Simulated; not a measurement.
## TlBr: pressure against volume, fitted and tested on a withheld row

System: TlBr, 1 Tl and 1 Br in the cell, space group Fm-3m. From the study “TlBr (Fm-3m): a volume series of phonon spectra”.

Method: DFT LDA, scalar-relativistic, plane waves, PAW. Settings shared by all rows: cutoff 420 eV, 8×8×8 k-mesh, fixed occupations.

Each row is one run; the cell is scaled evenly and the fractional positions agree within 0.0002.

Results; the value marked ? is withheld (times on 2 threads of Arm Neoverse V1, shared host):

```
volume (Å³/atom)  pressure (GPa)    time
          32.108           0.856  0.87 s
          32.605               ?  0.91 s
          33.598          -0.386  0.93 s
          34.094          -0.731  0.98 s
          34.756          -1.145  0.97 s
```

Fit the rows given and predict the pressure at volume = 32.605 Å³/atom.

**Law.** The bulk modulus is B = −dP/d ln V, and it changes with volume, so the pressure is fitted as a parabola in u = ln(V/33.598). In symbols, P = c0 + c1 u + c2 u², with pressure in GPa.

**Fit.** Least squares on 4 rows gives c0 = -0.38557, c1 = -24.5284 and c2 = 62.6341.

```
volume (Å³/atom)          u  computed      fit  computed − fit
          32.108  -0.045361     0.856   0.8559          0.0001
          33.598          0    -0.386  -0.3856         -0.0004
          34.094   0.014655    -0.731  -0.7316          0.0006
          34.756   0.033886    -1.145  -1.1448         -0.0002
```

At V = 33.598, where u = 0, the slope gives B = −dP/d ln V = 24.5 GPa. The fit crosses zero pressure at u = -0.0151, V = 33.09 Å³/atom.

**Prediction.** At volume = 32.605 Å³/atom, u = -0.030001, so the law predicts 0.4067 GPa. The computed value is 0.404 GPa, 0.0027 below the prediction (0.7 % of it). The row lies between fitted rows, so this is an interpolation.

[Logs are printed without paths, hosts, clocks, repeated set-up lines and the standing remarks that a program may print on its own settings, such as how far it seeks lower states.]

[Hosts, paths, dates, database ids (printed as entryN), source tags and the programs' standing remarks are cut or masked in the printed files.]

[A step with changed settings may run another functional than the one named; its input shows which.]
